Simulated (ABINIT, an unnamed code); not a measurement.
Two runs on CsTlF3 (Fm-3m).

It takes space group Fm-3m (No. 225, cubic). Conventional cell: a = 9.560 Å, b = 9.560 Å, c = 9.560 Å, α = 90.00°, β = 90.00°, γ = 90.00°. Cs has 12 F at 3.39 Å nearest. Nearest to Tl lie 6 F at 2.60 Å. Nearest to Tl lie 6 F at 2.18 Å. Nearest to F lie 2 Tl at 2.18 to 2.60 Å and 4 Cs at 3.39 Å. Farther neighbours and most contacts between anions are not listed.

```cif
data_structure
_symmetry_space_group_name_H-M 'P 1'
_symmetry_Int_Tables_number 1
_cell_length_a 6.7599
_cell_length_b 6.7599
_cell_length_c 6.7599
_cell_angle_alpha 60.000
_cell_angle_beta 60.000
_cell_angle_gamma 60.000
_cell_volume 218.43
loop_
_atom_site_label
_atom_site_type_symbol
_atom_site_fract_x
_atom_site_fract_y
_atom_site_fract_z
_atom_site_occupancy
Cs1 Cs 0.75000 0.75000 0.75000 1
Cs2 Cs 0.25000 0.25000 0.25000 1
Tl3 Tl 0.50000 0.50000 0.50000 1
Tl4 Tl 0.00000 0.00000 0.00000 1
F5 F 0.77234 0.22766 0.22766 1
F6 F 0.22766 0.22766 0.77234 1
F7 F 0.22766 0.77234 0.77234 1
F8 F 0.22766 0.77234 0.22766 1
F9 F 0.77234 0.22766 0.77234 1
F10 F 0.77234 0.77234 0.22766 1
```

The cell and positions are those that the Materials Project relaxed with its own functionals (PBE, PBE+U or r2SCAN), kept fixed. Spin-orbit coupling is left out unless a run names it.

The first (ABINIT, G0W0 on LDA, norm-conserving files, 2×2×2 mesh, 208 bands, screening to 141.5 eV, Godby-Needs plasmon pole) moved the gap on the mesh from 2.04 eV to 4.22 eV.

What gap does the second give (ABINIT, G0W0 on LDA, norm-conserving files, 2×2×2 mesh, 437 bands, screening to 217.7 eV, Godby-Needs plasmon pole)?

4.15 eV, that is −0.07 eV from the first. More bands and a higher cutoff deepen the correlation part, unequally for the two edges.

The 2×2×2 mesh is coarse for this cell, which bears on the long-range parts of exchange and screening.

Where an edge is built on 6p states of lead, bismuth or thallium, scalar-relativistic gaps usually stand too wide, by a few tenths to over one eV.

Wall times in the study that this comes from, which may hold more runs than are used here (ABINIT, LDA, CsTlF3, 10 atoms, cutoff 36 Ha), on shared hosts:

| run | k-mesh | bands | screening cutoff | frequencies | hardware | wall time |
| --- | --- | --- | --- | --- | --- | --- |
| SCF | 4×4×4 | – | – | – | 4 MPI ranks of Intel Xeon Platinum 8488C (Sapphire Rapids) | 2.5 min |
| states at fixed density | 2×2×2 | 479 | – | – | 3 MPI ranks of Intel Xeon Platinum 8488C (Sapphire Rapids) | 13 min |
| screening | 2×2×2 | 208 | 5.2 Ha | plasmon pole | 4 MPI ranks of Intel Xeon Platinum 8488C (Sapphire Rapids) | 4.1 min |
| G0W0 self-energy | 2×2×2 | 208 | 5.2 Ha | plasmon pole | 4 MPI ranks of Intel Xeon Platinum 8488C (Sapphire Rapids) | 2.2 min |
| screening | 2×2×2 | 437 | 8 Ha | plasmon pole | 4 MPI ranks of Intel Xeon Platinum 8488C (Sapphire Rapids) | 17 min |
| G0W0 self-energy | 2×2×2 | 437 | 8 Ha | plasmon pole | 4 MPI ranks of Intel Xeon Platinum 8488C (Sapphire Rapids) | 14 min |

Each time is that of one step. Some steps read the files of earlier runs, which need not all be listed here.

[Paths, hosts, dates, memory and timing lines, banners, echoed tables and standing remarks are left out of the program output.]

[Logs are printed without paths, hosts, clocks, repeated set-up lines and the standing remarks that a program may print on its own settings, such as how far it seeks lower states.]

[Runs of the session that timed out or met a known fault of the program may be left out.]

[Hosts, paths, dates, database ids (printed as entryN), source tags and the programs' standing remarks are cut or masked in the printed files.]

[G0W0 gaps are taken among the corrected bands and points alone; a level outside them can change the order at an edge.]

[Where the unnamed code stands beside ABINIT at settings called matched, ABINIT's density can come from a denser mesh and the files from another edition; pairs whose starting gaps differed by over 0.03 eV were left out, so agreement reads better than it is.]
